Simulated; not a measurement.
# B_P (0) in a 72-atom cell of AlPO4 (P3_121), part 2 of 2

Wanted: the geometry of B_P at charge 0 in AlPO4 (P3_121), and the states that it brings. We take a cell of 72 host atoms with 1 P taken out and 1 B put in.

Plane-wave PAW DFT, PBEsol; relaxation and single points of a defect supercell.

So far: Starting point; Relaxing the atoms, PBEsol.

## Step 3: Single point

Level of this step: plane-wave PAW DFT, PBEsol; single point of a neutral defect supercell on the structure relaxed with PBEsol.

The relaxed structure is kept and the sampling changed to a 2×2×2 shifted mesh. This run also reports how far each state near the gap is spread, and the spin density at the nuclei.

The sampling is now a 2×2×2 shifted mesh.

q0_M2.point/input.yaml reads:

```yaml
crystal:
  checkpoint: "../q0_M2.relax.run"
  host: checkpoint
basis:
  ecutwfc: 420
  xc_grid: 2
hamiltonian:
  xc: pbesol
kpoints:
  mp_grid: { grid: [2, 2, 2], shift: [0.5, 0.5, 0.5] }
magnetization:
  spin_polarized: true
  initial_magnetization: 2
  spin_locking: { lock_magnetization: hard }
scf:
  occupations: { method: fermi_dirac, width: 0.01 }
  max_iter: 80
output:
  forces: true
  eigenvalues: true
  charged_corrections:
    epsilon: [2.41, 2.41, 2.45]
    static_epsilon: 4.71
    defect_position: [0.26634, 0.26634, 0.5]
  eigenstates: { localisation: true }
  populations: true
  efg: {}
  band_densities: [{ bands: [v1, v1] }, { bands: [c1, c1] }]
  write_density: true
  write_potential: true
  volumetric_format: npy
  elf: true
checkpoint:
  read: "../q0_M2.relax.run"
  write: "../q0_M2.point.run"
  compress: false
  write_wavefunctions: false
  write_every: 100000
```

Started as:

```bash
> dft run input.yaml --threads 4 --pin off --max-ram 7536MiB --backend cpu --events-out ev --progress --plain --runs-dir out
```

Numbers of over 12 decimals in the logs are rounded to 6 here.

The log of the run:

```text
[...]
crystal.checkpoint: the structure is that of <dir>, a `relax` run, at its step 8: its result, under pbesol at a charge of 0 e; 72 atoms read, 0 with a starting moment; crystal.structure_sha256 for this input is
[...]
Crystal: 72 atoms, lattice volume = 946.487 Å³
Basis set: ecut = 420 eV, 18493 PW (Γ), exchange–correlation on 144×144×150 points (8 copies of the dense FFT grid, shifted against one another)
Bands: 264, of which v1, the nominal top of the filled ones, is band 191 counted from 1 (190 counted from 0)
Symmetry: 1 space group operations
[...]
k-points: 4 of 8 (time reversal used)
[...]
Starting moments: Σ|m| = 2 μB on 72 of 72 sites; this step starts from the density that it was given
[...]
SCF iter   7: F=-41573.153076 eV  HF=-41573.153076 eV  |F-HF|=2.06e-8  |Δ(HF+E_count)|=   1.81e-8  Δρ=1.45e-6 (↑5.12e-7 ↓1.45e-6)  dr2=3.19e-8  dr2_m=3.21e-9  M=2.000 μB ∫|m|=2.143 μB  ethr=2.62e-11  ⟨swp⟩=7.4  Hψ=12277  notcnv=0
SCF 1 converged in 7 iterations: F = -41573.153076 eV  dr2 = 3.19e-8
[...]
SCF converged after 7 iterations
Stability checked in part: among states of this total moment the steps that led to this state did not find it unstable. No probe was made; neither looks for a lower state of another moment (fixed_total_moment; see scf.lower_state_search)
Magnetization: 2.0000 μB (192.0000 up, 190.0000 down)
Absolute magnetization: 2.1442 μB (∫|ρ↑−ρ↓|, with the PAW one-centre terms)
[...]
Per-site moments (μB) at R_I (Å): [(-0.000192089, 0.719196), (-0.000196101, 0.719153), (2.726885173449804e-6, 0.718614), [... 69 left out ...]
Free energy (F): -41573.153076 eV
[...]
Internal energy: -41573.153076 eV  (E = F + TS)
E sigma→0 (E₀):  -41573.153076 eV
Fermi energy:    2.519648 (↑ 4.969634, ↓ 2.519648) eV
[...]
--- Forces (eV/Å), atoms counted from 1 ---
  atom   1  Al     0.00260466     0.00584676    -0.00499823
  atom   2  Al     0.00160483     0.00244500     0.00321746
  [... 3 atoms left out ...]
  atom   6  B     -0.00539422    -0.00649460     0.00007507
  [... 1 atom left out ...]
  atom   8  O      0.00351889    -0.00272451    -0.00431380
  [... 1 atom left out ...]
  atom  10  O     -0.00220580     0.00359734     0.00342113
  [... 2 atoms left out ...]
  atom  13  O     -0.00760286     0.00588638     0.00495931
  [... 2 atoms left out ...]
  atom  16  O     -0.00465744     0.00626201     0.00229336
  [... 1 atom left out ...]
  atom  18  O      0.01130854    -0.00448939    -0.00295747
  atom  19  Al     0.00180343     0.00340136    -0.00485727
  [... 18 atoms left out ...]
  atom  38  Al     0.00167654     0.00095653     0.00492089
  [... 34 atoms left out ...]
  max |Σ_I F_I| component: 5.60e-5 eV/Å
--- PAW observables at the nuclei: V_zz in 10²¹ V/m², potentials from the cell's mean, atoms counted from 1 ---
  atom   1  Al V_zz =    +1.425048   η = 0.2550   by run symmetry: allowed
            electrostatic potential = -1225.282233 V   contact ρ = 10037.541881 e/Å³   contact ρ_s (e/Å³): all electrons -0.088094, valence -0.087409
  atom   2  Al V_zz =    +1.425296   η = 0.2492   by run symmetry: allowed
[...]
atom   6  B  V_zz =    -0.211957   η = 0.0815   by run symmetry: allowed
[...]
atom   8  O  V_zz =   -10.662335   η = 0.7492   by run symmetry: allowed
[...]
atom  10  O  V_zz =   -10.657086   η = 0.7454   by run symmetry: allowed
[...]
atom  13  O  V_zz =   -10.809150   η = 0.4685   by run symmetry: allowed
[...]
atom  16  O  V_zz =   +10.356280   η = 0.1803   by run symmetry: allowed
[...]
atom  18  O  V_zz =   -10.779386   η = 0.4692   by run symmetry: allowed
[...]
atom  19  Al V_zz =    +1.051420   η = 0.2439   by run symmetry: allowed
[...]
atom  38  Al V_zz =    +1.050780   η = 0.2442   by run symmetry: allowed
[...]
--- Band table (eV; the first three rows and the last of 8) ---
[...]
[... further k-points left out ...]
--- Löwdin populations: 72 sites ---
  site symbol       q [e]    m [muB]
     0     Al      1.6138    -0.0070
     1     Al      1.6138    -0.0070
  [... 3 atoms left out ...]
     5      B      2.3997    -0.0530
  [... 1 atom left out ...]
     7      O      6.4447     0.5087
  [... 1 atom left out ...]
     9      O      6.4448     0.5083
  [... 2 atoms left out ...]
    12      O      6.4630     0.4785
  [... 2 atoms left out ...]
    15      O      6.7880     0.0019
  [... 1 atom left out ...]
    17      O      6.4627     0.4793
    18     Al      1.6086    -0.0060
  [... 18 atoms left out ...]
    37     Al      1.6086    -0.0060
  [... 34 atoms left out ...]
  spilling = 0.014039 (of n_electrons = 382.000000)
--- Band densities, each state counted as filled ---
  window                                       electrons  max residual (eV)  cut levels
  bands: [v1, v1]                    1.000000 + 1.000000             3.1e-4           0
  bands: [c1, c1]                    1.000000 + 1.000000             3.2e-4           0
```

Elapsed: 2.5 min, on 4 threads of Arm Neoverse V2, shared host; peak memory 5 GiB.

Under PBEsol at a 2×2×2 shifted mesh the largest force component on this structure is 0.01 eV/Å.

States next to the filling edge at the first k-point, on the run's own zero (eigenstates.tsv). The participation number counts the atoms that a state is spread over, of 72; bands count from 0.

```
spin  band  energy (eV)  occupation  participation  largest share on  share
down   184        1.751        1.00           23.7               O36   0.11
down   185        1.765        1.00           33.1               O51   0.07
down   186        1.809        1.00           29.7               O34   0.07
down   187        1.827        1.00           33.4               O54   0.06
down   188        1.847        1.00           32.6               O72   0.07
down   189        2.329        1.00            5.2               O13   0.28
down   190        2.710        0.00            5.1               O10   0.24
down   191        2.767        0.00            5.0                O8   0.25
down   192        8.381        0.00           66.4               O61   0.02
down   193        9.031        0.00           57.0               O30   0.03
down   194        9.071        0.00           52.2               O12   0.04
  up   186        1.751        1.00           36.9               O36   0.06
  up   187        1.784        1.00           39.3               O18   0.05
  up   188        1.810        1.00           27.9               O69   0.09
  up   189        1.832        1.00           31.6               O54   0.07
  up   190        1.847        1.00           40.6               O67   0.05
  up   191        1.964        1.00            8.0               O13   0.23
  up   192        8.366        0.00           66.8               O61   0.02
  up   193        9.018        0.00           57.3               O30   0.03
  up   194        9.051        0.00           52.5               O12   0.04
  up   195        9.225        0.00           59.9               O66   0.03
  up   196        9.651        0.00           63.8               O44   0.02
```

Under PBEsol at the first k-point of a 2×2×2 shifted mesh, the highest filled state is spin down, spread over 5 of 72 atoms, and the lowest empty one, 0.38 eV above it, is spin down, spread over 5 of 72 atoms.

Valence electrons by atom (Löwdin), nearest atoms first, with the excess over far atoms of the same element, which can also hold differences between inequivalent host sites (the log counts sites from 0):

```
atom  distance from the centre (Å)  electrons  excess
  B6                          0.07      2.400       -
 O13                          1.39      6.463  -0.325
 O18                          1.40      6.463  -0.326
  O8                          1.48      6.445  -0.344
 O10                          1.48      6.445  -0.343
Al19                          3.05      1.609   0.003
Al38                          3.06      1.609   0.003
 Al1                          3.08      1.614   0.008
```

The largest moments in the atoms' spheres: O8 0.33, O10 0.33, O18 0.31, O13 0.31, O29 0.01, O45 0.01 μB.

Contact couplings A = (2/3) μ0 ge μB gN μN ρs / (2S h), for each element's most abundant magnetic isotope:

```
atom  isotope  distance from the centre (Å)  contact spin density (e/Å³)  A (MHz)
  B6      11B                          0.07                       -0.152    -16.1
 O10      17O                          1.48                        0.240    -10.8
  O8      17O                          1.48                        0.240    -10.8
 Al2     27Al                          3.09                      -0.0884     -7.6
 Al1     27Al                          3.08                      -0.0881     -7.6
Al19     27Al                          3.05                      -0.0809     -7.0
Al38     27Al                          3.06                      -0.0805     -7.0
 O18      17O                          1.40                        0.117     -5.2
 O13      17O                          1.39                        0.116     -5.2
 O29      17O                          4.10                       0.0318     -1.4
```

Spin density in the ac plane at fractional y = 0.266, through the centre, with atoms of Al and P and B and O within 0.45 Å of it.

Values in units of 1e-1 e/Å³, 13 rows by 16 columns, each cell a mean:
```
 0.0  0.0  0.0  0.0  0.0  0.0  0.0  0.0  0.0  0.0  0.0  0.0  0.0  0.0  0.0  0.0
 0.0  0.0  0.0  0.0  0.0  0.0  0.0  0.0  0.0  0.0  0.0  0.0  0.0  0.0  0.0  0.0
 0.0  0.0  0.0  0.0  0.0  0.0  0.0  0.0  0.0  0.0  0.0  0.0  0.0  0.0  0.0  0.0
 0.0  0.0  0.0  0.0  0.0  0.0  0.0  0.0  0.0  0.0  0.0  0.0  0.0  0.0  0.0  0.0
 0.0  0.1  0.5  0.3  0.0  0.0  0.1  0.0  0.0  0.0  0.0  0.0  0.0  0.0  0.0  0.0
 0.0  0.5  4.4  1.3 -0.1  0.1  3.1  0.9  0.0  0.0  0.0  0.0  0.0  0.0  0.0  0.0
 0.0  0.0  0.1  0.0 -0.1  0.1  2.6  1.0  0.0  0.0  0.0  0.0  0.0  0.0  0.0  0.0
 0.0  0.0  0.0  0.0  0.0  0.0  0.0  0.0  0.0  0.0  0.0  0.0  0.0  0.0  0.0  0.0
 0.0  0.0  0.0  0.0  0.0  0.0  0.0  0.0  0.0  0.0  0.0  0.0  0.0  0.0  0.0  0.0
 0.0  0.0  0.0  0.0  0.0  0.0  0.0  0.0  0.0  0.0  0.0  0.0  0.0  0.0  0.0  0.0
 0.0  0.0  0.0  0.0  0.0  0.0  0.0  0.0  0.0  0.0  0.0  0.0  0.0  0.0  0.0  0.0
 0.0  0.0  0.0  0.0  0.0  0.0  0.0  0.0  0.0  0.0  0.0  0.0  0.0  0.0  0.0  0.0
 0.0  0.0  0.0  0.0  0.0  0.0  0.0  0.0  0.0  0.0  0.0  0.0  0.0  0.0  0.0  0.0
```
Columns run along a (10.0 Å), rows up along c (11.0 Å). Atoms in or near the plane, at fractional coordinates: Al at (0.00, 0.66), Al at (0.26, 0.00), P at (0.00, 0.17), B at (0.27, 0.50), O at (0.42, 0.55), O at (0.44, 0.06), O at (0.15, 0.59), Al at (0.49, 0.67), Al at (0.77, 0.00), P at (0.50, 0.16), P at (0.76, 0.50), O at (0.91, 0.55), O at (0.94, 0.06).

Valence density in the ac plane at fractional y = 0.266, through the centre, with atoms of Al and P and B and O within 0.45 Å of it. It is the smooth field of the valence electrons, not physical close to the nuclei.

Values in e/Å³, 13 rows by 16 columns, each cell a mean:
```
0.0 0.0 0.1 0.1 0.1 0.1 0.2 0.1 0.0 0.0 0.1 0.1 0.1 0.1 0.2 0.1
0.1 0.0 0.0 0.1 0.1 0.1 0.0 0.0 0.1 0.0 0.0 0.1 0.2 0.1 0.0 0.0
0.4 0.2 0.0 0.0 0.0 0.0 0.0 0.2 0.4 0.2 0.0 0.0 0.0 0.0 0.0 0.2
0.3 0.2 0.1 0.0 0.0 0.0 0.1 0.2 0.3 0.2 0.1 0.0 0.0 0.0 0.1 0.1
0.1 0.4 1.6 1.1 0.2 0.1 0.4 0.3 0.1 0.3 0.9 0.6 0.2 0.2 0.5 0.3
0.2 0.6 3.1 2.6 0.6 1.2 4.0 1.8 0.2 0.3 1.3 1.2 0.6 1.5 4.2 1.6
0.1 0.1 0.3 0.6 0.6 0.9 1.6 0.7 0.1 0.1 0.3 0.5 0.3 0.9 1.4 0.5
0.0 0.0 0.1 0.2 0.5 0.3 0.1 0.0 0.0 0.0 0.1 0.3 0.5 0.3 0.1 0.0
0.3 0.1 0.0 0.0 0.1 0.1 0.0 0.1 0.2 0.1 0.0 0.1 0.1 0.1 0.0 0.1
1.2 0.5 0.1 0.0 0.0 0.0 0.1 0.4 0.9 0.4 0.1 0.0 0.0 0.0 0.1 0.5
0.6 0.7 0.7 0.3 0.1 0.0 0.2 0.5 0.6 0.7 0.6 0.3 0.1 0.1 0.2 0.6
0.7 0.8 1.8 1.0 0.2 0.4 2.2 2.5 0.7 0.8 2.0 1.1 0.2 0.4 2.3 2.6
0.3 0.1 0.3 0.3 0.1 0.5 3.0 2.7 0.3 0.2 0.4 0.3 0.1 0.5 2.7 2.5
```
Columns run along a (10.0 Å), rows up along c (11.0 Å). Atoms in or near the plane, at fractional coordinates: Al at (0.00, 0.66), Al at (0.26, 0.00), P at (0.00, 0.17), B at (0.27, 0.50), O at (0.42, 0.55), O at (0.44, 0.06), O at (0.15, 0.59), Al at (0.49, 0.67), Al at (0.77, 0.00), P at (0.50, 0.16), P at (0.76, 0.50), O at (0.91, 0.55), O at (0.94, 0.06).

ELF in the ac plane at fractional y = 0.266, through the centre, with atoms of Al and P and B and O within 0.45 Å of it. It is the smooth field of the valence electrons, not physical close to the nuclei.

Ten even steps from '_' (0.01) to '@' (0.85), each cell a mean:
```
::__________________--******::__________________--++**++
__________..........____..____________..__..::....______
....________..::--::________....________..::----..______
++++--..______::::..______--++++--________::--::______::
####**--________..______::++##%%**--______....______..==
####**--________________::++##%%**--________________..==
------........__________..::==++--......______________..
____..==**##**::____..::..______..==****++..____::::..__
____++@@@@@@@@==__::**%%##--____++%%@@@@##--__--**%%##--
::::##@@##%%@@++::**@@@@@@@@--..**@@@@@@%%==--##%%@@@@%%
--..**%%%%%%@@++--@@@@##%%@@==..--**%%%%##--==@@%%##@@@@
--__::++****==__..%%@@%%@@%%==__..::==++..__..%%@@@@@@%%
..______..::::..::--==++**++..______::--..__..==++****==
__________..::==++--......__________..::--==++--......__
....________..--++==::________________..::==++--..______
****==..______::----..____::====::______..----::____..==
%%%%**--________..______::++####++::______....______--##
%%%%**--________________--**%%%%**--______________..==##
####++::::::::________..--++####++::..::..________..--**
....==**####**::____..::--::....==++**##**::____..--==::
::::##%%@@@@%%==__::++##%%##::::##%%@@@@%%==__::**##%%##
##--++%%@@@@%%==..**@@%%%%@@##--**%%@@@@@@==..**@@%%##@@
##::::++%%%%++....%%@@##**%%##::::**%%%%**....##@@%%##@@
**..__..--::______==@@@@@@@@**..__::----______==@@@@@@@@
```
Columns run along a (10.0 Å), rows up along c (11.0 Å). Atoms in or near the plane, at fractional coordinates: Al at (0.00, 0.66), Al at (0.26, 0.00), P at (0.00, 0.17), B at (0.27, 0.50), O at (0.42, 0.55), O at (0.44, 0.06), O at (0.15, 0.59), Al at (0.49, 0.67), Al at (0.77, 0.00), P at (0.50, 0.16), P at (0.76, 0.50), O at (0.91, 0.55), O at (0.94, 0.06).

From the caveats of place-levels on the PBEsol run of this state at a 2×2×2 shifted mesh, each cut to its opening words:

- charge 0 (2 μB): its displacements don't fall off away from the defect: farther atoms stand 0.051 Å off the host's places

## Step 4: Outcome

* charge: 0
* total moment: 2.00 μB, locked in the input
* energy gained in the first finished relaxation of this state as set up: 3.48 eV, from the randomly displaced start
* largest displacement from the ideal sites: 0.29 Å
* neighbours of B6: O 1.43, O 1.43, O 1.44, O 1.44, Al 3.03, Al 3.03 Å
* move of B6 off its site: 0.07 Å
* highest filled state at the first k-point: spin down, spread over 5 of 72 atoms
* lowest empty state at the first k-point: 0.38 eV above it, spin down, spread over 5 of 72 atoms
* largest moment in an atom's sphere: 0.33 μB on O8; 3 others come within a tenth of that
* largest contact hyperfine coupling: -16.1 MHz (11B, B6)

At charge 0 the cell relaxes by 3.48 eV from its start (a figure that depends in part on that start) in its first finished relaxation; after the last one (PBEsol) atoms stand up to 0.29 Å from the ideal sites; at the first k-point the highest filled state is spread over 5 of 72 atoms and the lowest empty one lies 0.38 eV above it. place-levels (PBEsol) holds charge 0 at 2 μB (lowest) and 0 μB (0.46 eV over the lowest), and puts (0/−1) at 1.38 eV above the valence top, with a gap of 5.66 eV. The energy fell by 3.484 eV from the randomly displaced start; against the sites as typed, O18 ends farthest off, by 0.29 Å, once the mean shift is taken out. Limits: PBEsol makes the gap too small and tends to spread out bound carriers.

[Logs are printed without paths, hosts, clocks, repeated set-up lines and the standing remarks that a program may print on its own settings, such as how far it seeks lower states.]

[Hosts, paths, dates, database ids (printed as entryN), source tags and the programs' standing remarks are cut or masked in the printed files.]

[A defect's name tells the site on which it was built; relaxed atoms can leave that site.]

[For some hosts the program warned that the k-mesh of the response run may be too coarse for force constants and the static dielectric constant; such warnings are not shown here.]
